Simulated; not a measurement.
## Bands by layer and vacuum level of monolayer In3Te4

Wanted: the bands by layer, the work function or ionisation potential, and valence spectra of monolayer In3Te4.

Program: an electronic-structure code. Level of theory: DFT, PBEsol, plane-wave PAW, default files, scalar-relativistic, in the first sound run; inputs show where later runs differ. Results are calculated unless marked as measured.

Report form: the programs' logs are mostly left out.

### Step 1. Set-up

The structure is trigonal, space group R-3m (No. 166). Conventional cell: a = 4.341 Å, b = 4.341 Å, c = 41.539 Å, α = 90.00°, β = 90.00°, γ = 120.00°. Te has 6 In at 3.07 to 3.27 Å nearest. Nearest to Te lie 3 In at 2.91 Å. In has 6 Te at 2.91 to 3.27 Å nearest. Nearest to In lie 6 Te at 3.07 Å. Farther neighbours and most contacts between anions are not listed.

### Step 2. The crystal that the slab is cut from

The crystal itself, as given and without relaxation, is the reference for what the surface changes.

The input, input.yaml:

```yaml
crystal:
  lattice:
    - [2.1702879474, 1.2530163306, 13.846426272]
    - [-2.1702879474, 1.2530163306, 13.846426272]
    - [0.0, -2.5060326613, 13.846426272]
  atoms:
    - { symbol: Te, position: [0.709393, 0.709393, 0.709393] }
    - { symbol: Te, position: [0.290607, 0.290607, 0.290607] }
    - { symbol: Te, position: [0.871232, 0.871232, 0.871232] }
    - { symbol: Te, position: [0.128768, 0.128768, 0.128768] }
    - { symbol: In, position: [0.573367, 0.573367, 0.573367] }
    - { symbol: In, position: [0.426633, 0.426633, 0.426633] }
    - { symbol: In, position: [0.0, 0.0, 0.0] }
kpoints:
  mp_grid: { grid: [6, 6, 6] }
scf:
  occupations: { method: fermi_dirac, width: 0.05 }
  n_extra_bands: 4
hamiltonian:
  xc: pbesol
  pseudopotentials: { kind: paw }
output:
  forces: true
  stress: true
```

On the command line:

```bash
> dft run input.yaml --threads 2 --pin off --max-ram 6144MiB --backend cpu --events-out ev --progress --plain --runs-dir out
```

It took 8.9 s on 2 threads of Arm Neoverse V1, shared host; peak memory 0.66 GiB; 18 s of CPU time.

This step gave:

* free energy: -44184.0754 eV
* energy at zero smearing: -44184.0689 eV
* smearing term TS: 0.01302 eV
* Fermi energy: 8.019 eV
* symmetry operations: 12
* pressure: -2.502 GPa

The largest force, 0.20 eV/Å, shows that the atoms would still move at this level, mesh and basis. At -2.5 GPa the cell is away from the equilibrium volume of this level: left free, it would shrink.

### Step 3. Relaxing the atoms

System of this step: In3Te4. The cell holds 7 atoms: 4 Te and 3 In. Cell: a = 4.341 Å, b = 4.341 Å, c = 25.698 Å, α = 90.0°, β = 90.0°, γ = 120.0°. It derives from In3Te4. How the cell was made: sheets cut from a layered crystal; 1 sheet. Regions: L1, 1 atom (1 Te); L2, 1 atom (1 In); L3, 1 atom (1 Te); mid, 1 atom (1 In); rest, 3 atoms (2 Te and 1 In). Vacuum lies along c.

Levels and vacuum steps follow bond lengths, so the atoms are relaxed first. A dispersion term is on.

The input, input.yaml:

```yaml
crystal:
  lattice:
    - [4.340575895, 0.0, 0.0]
    - [-2.170287947, 3.759048992, 0.0]
    - [0.0, 0.0, 25.6978597092]
  atoms:
    - { symbol: Te, position: [0.666666667, 0.333333333, 0.708146901] }
    - { symbol: In, position: [0.0, 0.0, 0.65081415] }
    - { symbol: Te, position: [0.333333333, 0.666666667, 0.569064937] }
    - { symbol: In, position: [0.666666667, 0.333333333, 0.5] }
    - { symbol: Te, position: [0.0, 0.0, 0.430935063] }
    - { symbol: In, position: [0.333333333, 0.666666667, 0.34918585] }
    - { symbol: Te, position: [0.666666667, 0.333333333, 0.291853099] }
kpoints:
  mp_grid: { grid: [12, 12, 1] }
scf:
  occupations: { method: fermi_dirac, width: 0.05 }
  n_extra_bands: 8
hamiltonian:
  xc: pbesol
  pseudopotentials: { kind: paw }
  dispersion: d3bj
output:
  forces: true
  write_potential: true
  volumetric_format: []
relax:
  f_tol: 0.03
  max_steps: 45
```

Run time: 49 s. Hardware: 2 threads; peak memory 0.87 GiB.

Step by step:

```csv
step,energy less that of the first step (eV),largest force component (eV/Å)
1,0.0000,0.4488
2,-0.1165,0.2672
3,-0.1523,0.0590
4,-0.1532,0.0202
```

Forces are held to the 12 operations that the run works with; a distortion that breaks them can't arise in this run.

The atoms that moved most (Å):

```csv
atom,dx,dy,dz,length
Te7,0.000,0.000,0.314,0.314
Te1,0.000,0.000,-0.314,0.314
In6,0.000,0.000,0.241,0.241
In2,0.000,0.000,-0.241,0.241
Te5,0.000,0.000,0.107,0.107
Te3,0.000,0.000,-0.107,0.107
```

Numbers from this step:

```
free energy               : -44186.2268 eV
energy at zero smearing   : -44186.2206 eV
smearing term TS          : 0.01240 eV
Fermi energy              : 1.951 eV
work function, upper face : 5.166 eV
work function, lower face : 5.166 eV
```

The relaxation ends 22 meV an atom lower, with a largest force component of 0.020 eV/Å.

### Step 4. Bands by layer

The main run: bands along the zone's path, the projected DOS and the planar potential.

The input, input.yaml:

```yaml
crystal:
  lattice:
    - [4.3405758949, -3.0e-10, 0.0]
    - [-2.1702879472, 3.7590489922, 0.0]
    - [0.0, 0.0, 25.6978597092]
  atoms:
    - { symbol: Te, position: [0.6666666667, 0.3333333333, 0.6959313233] }
    - { symbol: In, position: [0.0, 0.0, 0.6414184203] }
    - { symbol: Te, position: [0.3333333333, 0.6666666667, 0.5648971933] }
    - { symbol: In, position: [0.6666666667, 0.3333333333, 0.5] }
    - { symbol: Te, position: [0.0, 0.0, 0.4351028067] }
    - { symbol: In, position: [0.3333333333, 0.6666666667, 0.3585815797] }
    - { symbol: Te, position: [0.6666666667, 0.3333333333, 0.3040686767] }
kpoints:
  mp_grid: { grid: [12, 12, 1] }
scf:
  occupations: { method: fermi_dirac, width: 0.05 }
  n_extra_bands: 13
hamiltonian:
  xc: pbesol
  pseudopotentials: { kind: paw }
output:
  forces: true
  write_potential: true
  volumetric_format: []
  efg: { contact_densities: true }
  dos:
    projected: true
    de: 0.05
    e_range: [-30, 12]
    method: { smearing: { sigma: 0.15, scheme: gaussian } }
  eigenstates:
    kpoints:
      - [0.33333333, 0.33333333, 0.0]
      - [0.31666667, 0.31666667, 0.0]
      - [0.3, 0.3, 0.0]
      - [0.28333333, 0.28333333, 0.0]
      - [0.26666667, 0.26666667, 0.0]
      - [0.25, 0.25, 0.0]
      # [... 40 more points ...]
      - [0.36666667, 0.26666667, 0.0]
      - [0.35, 0.3, 0.0]
    e_range: [-8.0, 4.0]
    unfold:
      supercell_matrix: [[1, 0, 0], [0, 1, 0], [0, 0, 1]]
      layers:
        axis: 3
        edges: [0.148414, 0.396842, 0.407226, 0.592774, 0.603158, 0.851586]
```

It took 55 s on 2 threads; peak memory 1.2 GiB; 1.8 min of CPU time.

Numbers from this step:

```
free energy                                    : -44183.9945 eV
energy at zero smearing                        : -44183.9883 eV
Fermi energy                                   : 1.952 eV
zero of energy                                 : Fermi level
share of occupied states in no projected shell : 0.0029 of the occupied states in the window
DOS at the Fermi level                         : 1.524 states/eV/cell
```

A(k,E), total over k along the path and E. Zero: Fermi level.

Ten even steps from '0' (0.0 eV⁻¹) to '9' (9.7 eV⁻¹), each cell a mean:
```
532112332110001201100000001125
012222100002111010011000010010
000000000000100001001211100100
000000000000110001200001001000
000121122469996544455433332000
122111134567877422222221321221
544323545454235553333234211235
210122231320001343323221243232
012223323200000123333332223310
012443122000100011212233320110
332210220011111001122222244123
222013200110000100100000012532
433320001000000010010000000024
110000011011111001101100001211
000000121110000111111112210000
000002210000000000211122210000
011343211000000011111100012210
544310000111111100011011112245
000000000000000000001111111210
000000000000000000000001100000
000000000000000000000000000000
000000000000000000000000000000
```
Columns: k along the path (Å⁻¹) from 0 to 2.28; rows upwards: E (eV) from -7.7 to 1.08.

A(k,E), top over k along the path and E. Zero: Fermi level.

Ten even steps from '_' (0.01 eV⁻¹) to '@' (4.04 eV⁻¹), each cell a mean:
```
--::..____..::..____..______....____..______________......--
____........__________......__________..__________..____..__
__________________________________________........__________
________________________..__________..______________..______
______..........::--++%%@@%%++==--::::----::::::::::..______
......____....::--====--::--++::::::::..........::..........
==------::::==--==----..____::==----::::::::----::......::--
::..____::::..::..::..________::::::::::::::::..::----::::::
__....::..::::..::..____________........::::::......::::..__
__..::::--::......________________....______........____..__
::::......__....______..__..__________............::::....::
......____....______________________..______________..::::..
::........____________________________..________________..::
____________________..........____..________________________
____________........__________..........____________________
__________::::______________________................________
____..::--....__________________________....________....____
----::..____________________________________..........::----
____________________________________________________________
____________________________________________________________
____________________________________________________________
____________________________________________________________
```
Columns: k along the path (Å⁻¹) from 0 to 2.28; rows upwards: E (eV) from -7.7 to 1.08.

A(k,E), middle over k along the path and E. Zero: Fermi level.

Ten even steps from '0' (0.01 eV⁻¹) to '9' (5.48 eV⁻¹), each cell a mean:
```
422111222110001200000000001024
001121100001010010000000000010
000000000000000001000110100100
000000000000000000100000001000
000111111222222222343322221000
011000022446974211111211210110
321111224245245432111112100013
000011220220001332111110111110
000112212200000112322221111100
001321012000000010122233310010
222100220011011001001112233112
211013100100000100100000002432
433320001000000010010000000023
010000011000000001001100001110
000000110000000000110112210000
000001100000000000101111110000
000123211000000011100000001100
333320000111111100011000000123
110000000000000000001211112211
000000000000000000000001100000
000000000000000000000000000000
000000000000000000000000000000
```
Columns: k along the path (Å⁻¹) from 0 to 2.28; rows upwards: E (eV) from -7.7 to 1.08.

Peaks of A(k,E) at the labelled points: for each region the eleven nearest the zero at most, each over 6 % of that point's highest, and the highest may be left out; weight and spread sum the levels within three half widths or 0.3 eV, so near peaks share levels. Peaks of the spectral function, the first 40 of 70 rows:

```csv
point,weight on,E (eV),A (1/eV),weight near the peak,rms spread of levels (eV)
K,total,-6.04,5.719,3,0.076
K,total,-5.9,8.787,3,0.076
K,total,-4,8.294,2,0
K,total,-3.7,4.654,1,0
K,total,-3.14,8.157,2,0
K,total,-1.98,4.306,1,0
K,total,-1.54,8.632,3,0.099
K,total,-1.34,5.111,3,0.099
K,total,0.94,9.713,3,0.044
K,top,-5.9,3.115,0.794,0.023
K,top,-4,2.086,0.509,0
K,top,-3.7,0.669,0.12,0
K,top,-3.14,2.6,0.643,0
K,top,-1.98,1.814,0.435,0
K,top,-1.54,2.363,0.932,0.105
K,top,-1.34,1.912,0.932,0.105
K,top,0.94,2.672,0.759,0.038
K,middle,-6.06,4.043,1.286,0.071
K,middle,-4,3.738,0.889,0
K,middle,-3.7,3.025,0.693,0
K,middle,-3.14,2.713,0.657,0
K,middle,-1.98,0.554,0.105,0
K,middle,-1.54,3.238,0.969,0.083
K,middle,0.96,3.985,1.319,0.046
Γ,total,-4.48,4.007,1,0
Γ,total,-2.92,4.06,1,0
Γ,total,-1.22,10.19,4,0.076
Γ,total,-1.08,10.69,5,0.147
Γ,total,-0.68,16.97,5,0.059
Γ,total,0.34,4.227,1,0
Γ,total,1.18,4.312,1,0
Γ,top,-5.88,0.841,0.21,0
Γ,top,-4.48,1.464,0.367,0
Γ,top,-2.92,1.237,0.306,0
Γ,top,-1.06,1.119,0.547,0.161
Γ,top,-0.68,7.695,2.205,0.051
Γ,top,0.34,1.33,0.314,0
Γ,top,1.18,1.466,0.346,0
Γ,middle,-4.48,0.898,0.222,0
Γ,middle,-2.92,1.431,0.351,0
```

The DOS has structure finer than the step of the table below, so its rows give means over 1 eV, whole bins alone (the curve runs from -16.6 to 4.53 eV). Peaks (eV: height): total -14.5: 91.2; Te 5p -5.8: 2.57, -2.2: 4.64, -1.5: 6.24, -0.7: 7.39; Te 5s -10.3: 6.37; In 5p -10.8: 1.08, -3.2: 1.45, 3.6: 3.18, 4.1: 3.61; In 5s -5.8: 2.77, 1.0: 1.11, 1.7: 1.49.

The DOS by E, zero at the Fermi level; means over each step; values in states/eV/cell:

```csv
E (eV),total,Te 5p,Te 5s,In 5p,In 5s,In 4d
-16,0,0,0,0,0,0
-15,11.5,0.0467,0.121,0.0149,0.00207,11.3
-14,18.5,0.0484,0.0447,0.00932,0.00128,18.4
-13,0.00111,1.5e-5,7.4e-4,6.5e-5,2.9e-4,0
-12,1.04,0.0243,0.671,0.172,0.170,0.00420
-11,4.35,0.0561,3.15,0.837,0.222,0.0843
-10,2.60,0.0127,2.12,0.315,0.0622,0.0935
-9,0,0,0,0,0,0
-8,0,0,0,0,0,0
-7,0.122,0.0596,0.00215,0.00247,0.0567,4.0e-4
-6,3.08,1.37,0.145,0.0949,1.46,0.00767
-5,2.48,1.06,0.250,0.181,0.972,0.00590
-4,2.16,1.21,0.105,0.608,0.223,0.00432
-3,4.35,2.84,0.111,1.18,0.171,0.0123
-2,5.79,4.31,0.124,1.14,0.151,0.0224
-1,6.20,5.28,0.0621,0.599,0.166,0.0335
0,1.55,0.835,0.0279,0.271,0.377,0.00438
1,2.65,1.25,0.0523,0.405,0.861,0.00566
2,1.85,0.794,0.0804,0.264,0.620,0.00240
3,3.01,0.416,0.327,1.91,0.0758,0.00219
4,6.32,1.06,0.281,3.01,0.143,0.00344
```

Simulated valence spectra by photon energy, shown to 13 eV, since a deeper line would dwarf them at some energies; the 100 % can be that line's tail at the edge; this run's widths, added to any smearing of the DOS itself: Gaussian 0.15 eV, Lorentzian 0.2 eV plus 0.03 an eV of depth. The intensity by binding energy, zero at the Fermi level; values in % of the maximum within 13 eV:

```csv
binding energy (eV),21.2 eV,100 eV,1486.7 eV,5950 eV,8047.8 eV
-1.0,1.80,1.98,2.83,1.91,1.67
-0.5,3.25,3.05,4.38,3.24,2.86
0.0,12.5,10.7,15.4,13.5,12.3
0.5,61.2,40.3,59.3,50.0,44.3
1.0,80.9,53.6,77.4,65.1,57.5
1.5,99.4,68.6,93.9,79.2,70.2
2.0,74.4,51.4,73.1,62.0,55.0
2.5,61.0,40.6,62.5,53.3,47.4
3.0,52.4,35.9,56.6,48.9,43.7
3.5,33.7,24.2,38.8,33.6,30.2
4.0,22.7,18.3,29.1,25.5,23.1
4.5,21.9,23.0,33.3,31.1,29.0
5.0,19.1,27.9,36.3,35.9,34.4
5.5,25.0,36.8,48.2,48.5,46.5
6.0,19.8,27.5,39.1,38.6,36.9
6.5,8.58,12.7,19.1,17.2,16.2
7.0,2.49,6.35,8.93,6.11,5.60
7.5,1.30,5.70,7.74,4.42,3.96
8.0,0.904,6.26,8.29,4.44,3.96
8.5,0.734,7.63,9.81,5.36,4.83
9.0,0.704,10.5,12.8,7.70,7.11
9.5,0.917,18.0,20.3,14.7,14.0
10.0,2.39,54.4,53.6,49.8,49.3
10.5,4.94,98.2,99.8,99.7,99.7
11.0,4.08,72.3,84.7,81.3,80.8
11.5,-,49.3,63.3,51.1,49.6
12.0,-,40.8,56.1,32.2,29.5
12.5,-,46.0,65.3,22.8,18.2
```

Maxima picked by a test of local sharpness, so broad peaks and shoulders can be missing; peaks within 0.45 eV of a curve's cut are left out. Valence peaks, by row:

```csv
photon energy (eV),binding energy (eV),height (% of the maximum within 13 eV),main shell,its share (%)
21.2,10.65,5.052,In 5p,56.65
21.2,5.7,27.47,Te 5p,96.88
21.2,4.35,22.93,Te 5p,89.89
21.2,1.5,100,Te 5p,95.66
21.2,0.75,92.79,Te 5p,98.02
100,14.45,1317,In 4d,99.64
100,10.4,100,Te 5s,79.96
100,5.7,39.26,In 5s,42.89
100,3.05,36.18,Te 5p,72.71
100,1.5,68.98,Te 5p,86.53
100,0.75,60.31,Te 5p,89.26
1487,14.45,1921,In 4d,99.73
1487,10.5,100,Te 5s,70.12
1487,5.7,52.88,Te 5p,45.38
1487,4.45,33.43,Te 5p,55.51
1487,3.05,56.8,Te 5p,74.56
1487,2.1,73.53,Te 5p,81.55
1487,1.5,94.43,Te 5p,85.48
1487,0.75,88.31,Te 5p,89.21
5950,14.45,449.8,In 4d,98.67
5950,10.5,100,Te 5s,88.58
5950,5.7,53.26,In 5s,47.04
5950,3.05,49.09,Te 5p,74.26
5950,2.1,62.4,Te 5p,81.94
5950,1.5,79.66,Te 5p,85.86
5950,0.75,74.39,Te 5p,90.42
8048,14.45,290.9,In 4d,97.96
8048,10.5,100,Te 5s,90.98
8048,5.7,51.08,In 5s,50.11
8048,3.05,43.92,Te 5p,72.98
8048,2.1,55.39,Te 5p,81.1
8048,1.5,70.54,Te 5p,85.13
8048,0.75,65.75,Te 5p,89.88
```

From the Fermi level. Table of planar mean, electrostatic potential by z:

```csv
z (Å),"planar mean, electrostatic potential (eV)"
0.0,5.17
0.5,5.17
1.0,5.17
1.5,5.17
2.0,5.17
2.5,5.17
3.0,5.17
3.5,5.17
4.0,5.17
4.5,5.16
5.0,5.15
5.5,5.09
6.0,4.88
6.5,3.98
7.0,0.630
7.5,0.367
8.0,0.161
8.5,-4.97
9.0,-5.77
9.5,-4.69
10.0,-1.24
10.5,-1.57
11.0,0.718
11.5,-0.617
12.0,-3.21
12.5,-4.83
13.0,-5.45
13.5,-3.61
14.0,-2.16
14.5,1.12
15.0,-1.21
15.5,-0.840
16.0,-3.46
16.5,-5.65
17.0,-5.75
17.5,-1.96
18.0,1.21
18.5,-0.337
19.0,3.12
19.5,4.65
20.0,5.04
20.5,5.14
21.0,5.16
21.5,5.16
22.0,5.17
22.5,5.17
23.0,5.17
23.5,5.17
24.0,5.17
24.5,5.17
25.0,5.17
25.5,5.17
```

Broadened DOS, unweighted empty DOS against E, zero at the Fermi level; read off at these points:

```csv
E (eV),"broadened DOS, unweighted empty DOS (states/eV/cell)"
-0.93,1.8e-5
-0.72,6.6e-4
-0.42,0.0338
-0.23,0.188
-0.03,0.572
0.17,1.16
0.47,2.09
0.68,2.48
0.88,2.71
1.18,2.69
1.38,2.86
1.57,3.16
1.77,2.83
2.08,1.25
2.27,0.783
2.48,1.10
2.77,2.25
2.98,3.02
3.17,3.65
3.38,4.26
3.67,5.12
3.88,5.82
```

Recipe: projected DOS times atomic cross section and asymmetry factor (linear light, 54.7° from the polarisation), occupied states only, Fermi edge at 300 K, a Lorentzian width of 0.2 eV growing by 0.03 eV per eV of binding energy, and a resolution of 0.15 eV. Each atom is damped by exp[−depth/(λ cos θ)], θ = 60° from the normal, λ from the universal curve. Curves are cut 10 eV under the photon energy, above any shell that the free atom's threshold puts out of reach, or at the lower edge of the window: 11.2 eV at 21.2 eV, 16.6 eV at 100 eV, 16.6 eV at 1486.7 eV, 16.6 eV at 5950 eV and 16.6 eV at 8047.8 eV. Matrix elements of the solid and inelastic losses aren't modelled, nor non-dipole terms, which matter above 3 keV.

How the area divides among the shells (%):

```csv
shell,21.2 eV,100 eV,1486.7 eV,5950 eV,8047.8 eV
Te 5s,0.8,7.8,5.3,18.2,23.6
Te 5p,92.6,9.1,9.6,22.2,24.6
In 5s,0.1,2.0,1.7,5.8,7.4
In 5p,6.6,0.8,1.1,2.4,2.7
In 4d,0.0,80.3,82.3,51.4,41.7
```

(Part 1 of 2 ends here.)

[Logs are printed without paths, hosts, clocks, repeated set-up lines and the standing remarks that a program may print on its own settings, such as how far it seeks lower states.]

[Hosts, paths, dates, database ids (printed as entryN), source tags and the programs' standing remarks are cut or masked in the printed files.]

[Maps of the electrostatic potential energy from the program leave out the sawtooth potential of an applied field or a dipole correction, so their vacuum need not be flat; work functions include it.]
